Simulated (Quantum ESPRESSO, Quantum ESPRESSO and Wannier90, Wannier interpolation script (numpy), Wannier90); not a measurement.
## Ti: Hall response under strain

How sensitive is the Hall response of Ti to the lattice?

Method: PBE, plane waves, spinors with spin–orbit coupling; Wannier interpolation, in Quantum ESPRESSO and Wannier90.

## (1) The starting structure

Symmetry: P6_3/mmc, No. 194, hexagonal system. Conventional cell: a = 2.950 Å, b = 2.950 Å, c = 4.680 Å, α = 90.00°, β = 90.00°, γ = 120.00°. Ti has 12 Ti at 2.89 to 2.95 Å nearest.

The cell is taken from the Crystallography Open Database. 

## (2) SCF on spinors, Quantum ESPRESSO

A spin Hall current needs spin–orbit coupling here, so the states are spinors from the start. The run fixes the density and the energy scale for the windows of the Wannier step.

The input, scf.in:

```
&control
  calculation = 'scf', prefix = 'w', outdir = './tmp', pseudo_dir = './pseudo'
/
&system
  ibrav = 0, nat = 2, ntyp = 1
  ecutwfc = 71
  occupations = 'smearing', smearing = 'fd', degauss = 0.003675
  nbnd = 55
  noncolin = .true., lspinorb = .true.
/
&electrons
  conv_thr = 1e-09, mixing_beta = 0.4, mixing_mode = 'plain', electron_maxstep = 100
/
CELL_PARAMETERS angstrom
 2.95000000 0.00000000 0.00000000
 -1.47500000 2.55477494 0.00000000
 0.00000000 0.00000000 4.68000000
ATOMIC_SPECIES
 Ti 1.0 Ti.upf
ATOMIC_POSITIONS crystal
 Ti 0.33333333 0.66666667 0.25000000
 Ti 0.66666667 0.33333333 0.75000000
K_POINTS automatic
 8 8 5 0 0 0
```

On the command line:

```bash
$ OMP_NUM_THREADS=1 mpirun -n 4 pw.x -nk 4 -in scf.in > scf.out
```

What it wrote:

```text
[excerpt: banner, timings and solver notes left out]
Program PWSCF v.7.5 starts
     bravais-lattice index     =            0
     lattice parameter (alat)  =       5.5747  a.u.
     unit-cell volume          =     238.0220 (a.u.)^3
     number of atoms/cell      =            2
     number of atomic types    =            1
     number of electrons       =        24.00
     number of Kohn-Sham states=           55
[...]
Called by electrons:
     Called by c_bands:
     Called by *egterg:
     Called by h_psi:
                                        0.00s GPU  (     269 calls)
     General routines
     Parallel routines
=------------------------------------------------------------------------------=
   JOB DONE.
=------------------------------------------------------------------------------=
=------------------------------------------------------------------------------=
   JOB DONE.
=------------------------------------------------------------------------------=
[key lines of the parts left out:]
!    total energy              =    -237.39483785 Ry
the Fermi energy is    13.1795 ev
convergence has been achieved in   8 iterations
```

The job ended after 14 s (4 MPI ranks of Intel Xeon 6975P-C (Granite Rapids), shared host; 56 s of CPU time).

Numbers from this step:

| Item | Value |
| --- | --- |
| Fermi energy | 13.18 eV |

The run, held to time reversal, converged; its Fermi energy lies at 13.18 eV on this program's zero.

## (3) States on the Wannier mesh

This interface needs every point of a uniform mesh, without symmetry, and many empty states for the outer window.

The input, nscf.in:

```
&control
  calculation = 'nscf', prefix = 'w', outdir = './tmp', pseudo_dir = './pseudo', verbosity = 'low'
/
&system
  ibrav = 0, nat = 2, ntyp = 1
  ecutwfc = 71
  occupations = 'smearing', smearing = 'fd', degauss = 0.003675
  nbnd = 90
  noncolin = .true., lspinorb = .true.
  nosym = .true., noinv = .true.
/
&electrons
  conv_thr = 1e-09, mixing_beta = 0.4, mixing_mode = 'plain', electron_maxstep = 100, diago_full_acc = .true.
/
CELL_PARAMETERS angstrom
 2.95000000 0.00000000 0.00000000
 -1.47500000 2.55477494 0.00000000
 0.00000000 0.00000000 4.68000000
ATOMIC_SPECIES
 Ti 1.0 Ti.upf
ATOMIC_POSITIONS crystal
 Ti 0.33333333 0.66666667 0.25000000
 Ti 0.66666667 0.33333333 0.75000000
K_POINTS crystal
75
 0.0000000000 0.0000000000 0.0000000000 0.01333333
 0.0000000000 0.0000000000 0.3333333333 0.01333333
 0.0000000000 0.0000000000 0.6666666667 0.01333333
 ... (the rest of the uniform mesh)
```

On the command line:

```bash
$ OMP_NUM_THREADS=1 mpirun -n 4 pw.x -nk 4 -in nscf.in > nscf.out
```

What it wrote:

```text
[excerpt: banner, timings and solver notes left out]
[banner, memory and clock lines left out]
     bravais-lattice index     =            0
     lattice parameter (alat)  =       5.5747  a.u.
     unit-cell volume          =     238.0220 (a.u.)^3
     number of atoms/cell      =            2
     number of atomic types    =            1
     number of electrons       =        24.00
     number of Kohn-Sham states=           90
     kinetic-energy cutoff     =      71.0000  Ry
     charge density cutoff     =     284.0000  Ry
[...]
34.4347  34.4347  36.0027  36.0027  37.3018  37.3018  37.3334  37.3334
    41.3876  41.3876  42.5041  42.5041  42.8866  42.8866  43.1353  43.1353
    45.0182  45.0182  47.7435  47.7435  48.0707  48.0707  49.9076  49.9076
    50.1247  50.1247  51.6077  51.6077  52.7668  52.7668  52.8111  52.8111
    53.9280  53.9280
     the Fermi energy is    13.1569 ev
     (compare with:    13.1795 eV, computed in scf)
     XML data file, pseudopotentials, collected wavefunctions
                                        0.00s GPU  (     692 calls)
                                        0.00s GPU  (     692 calls)
```

The job ended after 51 s (4 MPI ranks; 3.4 min of CPU time).

## (4) The interface to Wannier90

Overlaps between neighbouring points give spreads and the position operator; the spin matrices serve the spin current.

The input, pw2wan.in:

```
&inputpp
  outdir = './tmp', prefix = 'w', seedname = 'w'
  write_mmn = .true., write_amn = .true., write_spn = .true., spn_formatted = .true.
/
```

On the command line:

```bash
$ OMP_NUM_THREADS=1 mpirun -n 4 pw2wannier90.x -in pw2wan.in > pw2wannier90.out
```

What it wrote:

```text
[excerpt: banner, timings and solver notes left out]
[banner, memory and clock lines left out]
     Reading nscf_save data
     ./tmp/w.save/
     IMPORTANT: XC functional enforced from input :
     Exchange-correlation= PBE
                           (   1   4   3   4   0   0   0)
     Any further DFT definition will be discarded
     Please, verify this is what you really want
     Reading collected, re-writing distributed wavefunctions
      Spin CASE ( non-collinear )
  Wannier mode is: standalone
  -----------------
  *** Reading nnkp
  -----------------
[...]
-0.000005    0.577353    0.396610  1  1  1    1.000000
[... cut ...]
  *** Compute  A projections
  Number of local k points =       75
  AMN calculated
  ---------------
  *** Compute  M
  ---------------
  Number of local k points =       75
  MMN calculated
  ------------------
  *** Compute  Spin
  ------------------
  Number of local k points =       75
  SPIN calculated
  *** Orbital terms are not computed
  *** SHC terms are not computed
  ----------------
  *** Write bands
  ----------------
  *** Plot info is not printed
  *** Parity info is not printed
  ------------
  *** Stop pp
  ------------
     Internal routines:
     Internal routines:
```

The job ended after 16 s (4 MPI ranks; 63 s of CPU time).

## (5) Wannier90

The subspace is chosen for smoothness across the zone with the frozen states kept; with no localisation steps the functions are the projections of the trial orbitals on that subspace.

The input, w.win:

```
num_wann = 36
num_bands = 74
exclude_bands = 1-16
dis_win_max = 50.72
dis_froz_max = 16.18
dis_num_iter = 100
dis_conv_tol = 1e-7
dis_mix_ratio = 0.8
num_iter = 0
conv_tol = 1e-6
conv_window = 4
num_print_cycles = 50
guiding_centres = true
spinors = true
spn_formatted = true
write_u_matrices = true
begin projections
f=0.333333,0.666667,0.250000:s;p;d
f=0.666667,0.333333,0.750000:s;p;d
end projections
begin unit_cell_cart
ang
 2.95000000 0.00000000 0.00000000
 -1.47500000 2.55477494 0.00000000
 0.00000000 0.00000000 4.68000000
end unit_cell_cart
begin atoms_frac
Ti 0.33333333 0.66666667 0.25000000
Ti 0.66666667 0.33333333 0.75000000
end atoms_frac
mp_grid = 5 5 3
begin kpoints
 0.0000000000 0.0000000000 0.0000000000
 0.0000000000 0.0000000000 0.3333333333
 0.0000000000 0.0000000000 0.6666666667
 ... (the rest of the uniform mesh)
end kpoints
```

On the command line:

```bash
$ OMP_NUM_THREADS=1 mpirun -n 4 wannier90.x w > wannier90.out
```

What it wrote:

```text
[excerpt: banners, tables of k-points and intermediate centres left out]
                                    SYSTEM
                                    ------
                              Lattice Vectors (Ang)
                    a_1     2.950000   0.000000   0.000000
                    a_2    -1.475000   2.554775   0.000000
                    a_3     0.000000   0.000000   4.680000
                   Unit Cell Volume:      35.27122  (Ang^3)
                        Reciprocal-Space Vectors (Ang^-1)
                    b_1     2.129893   1.229694  -0.000000
[...]
|    Tag                                                Ncalls              |
 |---------------------------------------------------------------------------|
 |kmesh: get                                        :         1              |
 |overlap: read                                     :         1              |
 |dis: main                                         :         1              |
 |wann: main                                        :         1              |
 |plot: main                                        :         1              |
 *---------------------------------------------------------------------------*
 All done: wannier90 exiting
```

Read from the output:

```yaml
gauge_invariant_spread: 29.65 Å²
diagonal_spread: 0.01922 Å²
off_diagonal_spread: 21.34 Å²
total_spread: 51.01 Å²
```

Interpolated by postw90 (geninterp) along a path through the zone, the model misses the run's bands near the Fermi energy by 16 meV r.m.s. (120 meV at most).

## (6) Interpolation on dense meshes

Now the model is summed over the zone. Several meshes show the convergence; the finer ones use the symmetry of the state to skip equivalent points.

A script takes Wannier90's subspace and gauge as they are, with no iterations of its own, and reads the exact spin matrices. Pairs of states closer than 0.02 eV are damped in the spin and orbital sums (the key broadening serves the optics alone). Meshes are rounded to multiples of the Wannier mesh, and the results are averaged over the point group, which imposes its zeros and equalities. The key l_leaves_out drops the listed p shells from the orbital operator. 

The input, berry.in:

```
seed = w
model = wannier90
reduce_mesh = true
fermi_energy = 13.17951
temperature = 300
threads = 4
electrons = 8
meshes = 25 25 15  55 55 33  80 80 48
outer_window = 6.82 50.72
frozen_window = 6.82 16.18
l_leaves_out = 2 5  # p shells of the metals
broadening = 0.1
```

On the command line:

```bash
$ python berry.py berry.in
```

What it wrote:

```text
Wannier interpolation of Berry-phase quantities

 bands 74, functions 36, k-points 75 (5 5 3), neighbours 8
 states in the outer window: 64 to 72; frozen: 14 to 20
 subspace: Omega_I = 29.6505 A^2 [...]; least singular value of the projections 1.41e-01; [...]; share on the trial orbitals 0.9935
 total spread 51.0142 A^2
   n      centre (A)                     spread (A^2)
   1    0.0000    1.7032    1.1700     2.1262
   2    0.0000    1.7032    1.1700     2.1262
   3    0.0000    1.7032    1.1700     2.2639
   4    0.0000    1.7032    1.1700     2.2639
   5    0.0000    1.7179    1.1700     2.1712
   6    0.0000    1.7179    1.1700     2.1712
[...]
sums are averaged over 48 operations of the point group (24 with time reversal)
 Fermi level of the model for 8 electrons at 300 K: 13.1913 eV (+12 meV from the typed one)
 model ready after 4 s

 anomalous Hall conductivity at the Fermi level (S/cm)
   mesh            T = 0: yz          zx          xy    |  T: yz          zx          xy       seconds   points summed
   25   25   15          0.0         0.0         0.0  |         0.0         0.0         0.0       5.3      9375
   55   55   33          0.0         0.0         0.0  |         0.0         0.0         0.0       4.2      7200
   80   80   48          0.0         0.0         0.0  |         0.0         0.0         0.0      12.0     20250
 mesh 25 25 15: spin Hall z:xy x:yz y:zx     -28.2     -19.5     -15.2; orbital    2732.4    4873.6    4277.3; Nernst   0.000   0.000   0.000
 mesh 55 55 33: spin Hall z:xy x:yz y:zx     -30.4     -19.5     -15.2; orbital    2727.2    4872.4    4293.6; Nernst   0.000   0.000   0.000
 mesh 80 80 48: spin Hall z:xy x:yz y:zx     -32.0     -20.5     -15.3; orbital    2722.3    4871.4    4304.9; Nernst   0.000   0.000   0.000
 largest part removed by the averaging on the shifted mesh 25 25 15 (noise of model and mesh): ahc 0, shc 0, ohc 8

 at the Fermi level, T = 300 K: states below 8.000, density of states 1.925 /eV a cell
[...]
plasma energies xx yy zz (eV):    3.741    3.741    3.745
[...]
spin Hall conductivity ((hbar/e) S/cm); rows current, columns field
   x         0.0        0.0        0.0
             0.0        0.0      -20.5
             0.0       15.3        0.0
   y         0.0        0.0       20.5
             0.0        0.0        0.0
           -15.3        0.0        0.0
   z         0.0      -32.0        0.0
            32.0        0.0        0.0
             0.0        0.0        0.0
 orbital (atom-centred) Hall conductivity ((hbar/e) S/cm); rows current, columns field
   x         0.0        0.0        0.0
             0.0        0.0     4871.4
             0.0    -4304.9        0.0
   y         0.0        0.0    -4871.4
             0.0        0.0        0.0
          4304.9        0.0        0.0
   z         0.0     2722.3        0.0
         -2722.3        0.0        0.0
             0.0        0.0        0.0
[...]
done after 26 s
```

Wall time 26 s (4 threads); peak memory 0.42 GiB.

The model follows the run's bands within 1.5 eV of the Fermi energy to 16 meV r.m.s. and 120 meV at worst, inside the 50 and 400 meV that were set as limits.

On the meshes from coarse to fine the spin Hall component z:xy at 300 K reads -28, -30 and -32 (hbar/e) S/cm. The last step changes it by about 5 %, in the same direction as the step before and not much less, so it is still drifting.

T = 300 K, mesh [80, 80, 48]. Table of spin Hall conductivity by shift of the Fermi energy, zero at the neutral filling; values in (hbar/e) S/cm:

| shift of the Fermi energy (eV) | z:xy | x:yz | y:zx |
| --- | --- | --- | --- |
| -1.50 | 114 | 56.6 | 56.4 |
| -1.40 | 164 | 73.5 | 73.1 |
| -1.35 | 164 | 78.3 | 77.6 |
| -1.25 | 112 | 44.6 | 44.4 |
| -1.20 | 118 | 41.2 | 41.6 |
| -1.10 | 34.8 | 95 | 94.9 |
| -1.00 | -10.7 | 51.5 | 51.3 |
| -0.95 | -5.9 | 26.1 | 25.7 |
| -0.85 | 10.9 | 10.8 | 10 |
| -0.75 | 13.2 | 4.8 | 3.6 |
| -0.70 | 19.5 | 2.3 | 1 |
| -0.60 | 19.1 | -1.2 | -2.8 |
| -0.55 | 7 | -2.9 | -3.9 |
| -0.45 | -6.1 | -3.1 | -3.2 |
| -0.35 | -12.2 | -5.6 | -5.7 |
| -0.30 | -24.3 | -8.6 | -8.8 |
| -0.20 | -99.6 | -10.3 | -10.9 |
| -0.10 | -93.5 | -15.2 | -13.7 |
| -0.05 | -71.8 | -17.5 | -14.8 |
| 0.00 | -32 | -20.5 | -15.3 |
| 0.05 | 29.7 | -24.5 | -15.6 |
| 0.10 | 105 | -30.6 | -18.4 |
| 0.20 | 121 | -40.5 | -30.4 |
| 0.30 | 17.5 | -53.5 | -50 |
| 0.35 | -5.2 | -67.3 | -65.2 |
| 0.45 | -48.4 | -106 | -107 |
| 0.55 | -189 | -131 | -136 |
| 0.60 | -329 | -190 | -200 |
| 0.70 | -430 | -420 | -433 |
| 0.75 | -308 | -396 | -409 |
| 0.85 | -34.9 | -408 | -412 |
| 0.95 | -91.8 | -199 | -223 |
| 1.00 | -44.6 | -114 | -140 |
| 1.10 | -122 | -94.4 | -121 |
| 1.20 | -196 | -147 | -162 |
| 1.25 | -189 | -219 | -226 |
| 1.35 | -105 | -269 | -262 |
| 1.40 | -75.7 | -268 | -264 |
| 1.50 | -59.3 | -140 | -178 |

## (7) The state with spin–orbit coupling, Quantum ESPRESSO

The cell is changed (axial strain -0.040, counted from the unstrained cell), and the chain is run anew.

The cell differs from the one that the last finished run ended in (a 2.950 → 3.011 Å, b 2.950 → 3.011 Å, c 4.680 → 4.493 Å).

scf.in, as its differences from that of step 2:

```diff
@@ -14,5 +14,5 @@
 CELL_PARAMETERS angstrom
- 2.95000000 0.00000000 0.00000000
- -1.47500000 2.55477494 0.00000000
- 0.00000000 0.00000000 4.68000000
+ 3.01083114 0.00000000 0.00000000
+ -1.50541557 2.60745626 0.00000000
+ 0.00000000 0.00000000 4.49280000
 ATOMIC_SPECIES
```

On the command line:

```bash
$ OMP_NUM_THREADS=1 mpirun -n 4 pw.x -nk 4 -in scf.in > scf.out
```

What it wrote:

```text
[excerpt: banner, timings and solver notes left out]
[banner, memory and clock lines left out]
     bravais-lattice index     =            0
     lattice parameter (alat)  =       5.6896  a.u.
     unit-cell volume          =     238.0220 (a.u.)^3
     number of atoms/cell      =            2
     number of atomic types    =            1
     number of electrons       =        24.00
     number of Kohn-Sham states=           55
[...]
The total energy is F=E-TS. E is the sum of the following terms:
     one-electron contribution =     -82.52356971 Ry
     hartree contribution      =      48.92947409 Ry
     xc contribution           =     -34.87348137 Ry
     ewald contribution        =    -168.92395031 Ry
     convergence has been achieved in   8 iterations
     XML data file, charge density, pseudopotentials, collected wavefunctions
                                        0.00s GPU  (     283 calls)
                                        0.00s GPU  (     283 calls)
[key lines of the parts left out:]
!    total energy              =    -237.39270786 Ry
the Fermi energy is    13.1960 ev
```

Elapsed: 15 s, on 4 MPI ranks; 57 s of CPU time.

Numbers from this step:

```yaml
fermi_energy: 13.20 eV
```

The run, held to time reversal, converged; its Fermi energy lies at 13.20 eV on this program's zero.

## (8) Wannier90

Wannier90 is run for this member, with no localisation steps.

w.win, as its differences from that of step 5:

```diff
@@ -3,4 +3,4 @@
 exclude_bands = 1-16
-dis_win_max = 50.72
-dis_froz_max = 16.18
+dis_win_max = 51.24
+dis_froz_max = 16.2
 dis_num_iter = 100
@@ -22,5 +22,5 @@
 ang
- 2.95000000 0.00000000 0.00000000
- -1.47500000 2.55477494 0.00000000
- 0.00000000 0.00000000 4.68000000
+ 3.01083114 0.00000000 0.00000000
+ -1.50541557 2.60745626 0.00000000
+ 0.00000000 0.00000000 4.49280000
 end unit_cell_cart
```

On the command line:

```bash
$ OMP_NUM_THREADS=1 mpirun -n 4 wannier90.x w > wannier90.out
```

What it wrote:

```text
[excerpt: banners, tables of k-points and intermediate centres left out]
                                    SYSTEM
                                    ------
                              Lattice Vectors (Ang)
                    a_1     3.010831   0.000000   0.000000
                    a_2    -1.505416   2.607456   0.000000
                    a_3     0.000000   0.000000   4.492800
                   Unit Cell Volume:      35.27122  (Ang^3)
                        Reciprocal-Space Vectors (Ang^-1)
                    b_1     2.086861   1.204850  -0.000000
[...]
|    Tag                                                Ncalls              |
 |---------------------------------------------------------------------------|
 |kmesh: get                                        :         1              |
 |overlap: read                                     :         1              |
 |dis: main                                         :         1              |
 |wann: main                                        :         1              |
 |plot: main                                        :         1              |
 *---------------------------------------------------------------------------*
 All done: wannier90 exiting
```

Read from the output:

- gauge-invariant spread: 29.46 Å²
- diagonal spread: 0.02856 Å²
- off-diagonal spread: 21.02 Å²
- total spread: 50.51 Å²

Interpolated by postw90 (geninterp) along a path through the zone, the model misses the run's bands near the Fermi energy by 17 meV r.m.s. (144 meV at most).

(Part 1 of 2 ends here.)

[Logs and program files are shortened in this print: banners, set-up blocks, solver, clock and traceback lines can be left out without a mark of their own.]

[Logs are printed without paths, hosts, clocks, repeated set-up lines and the standing remarks that a program may print on its own settings, such as how far it seeks lower states.]

[Hosts, paths, dates, database ids (printed as entryN), source tags and the programs' standing remarks are cut or masked in the printed files.]

[Where a cell is said to come from a database of computed structures, the database is the Materials Project.]

[Lattice constants of own cells that a recipe calls measured were typed without a cited source.]
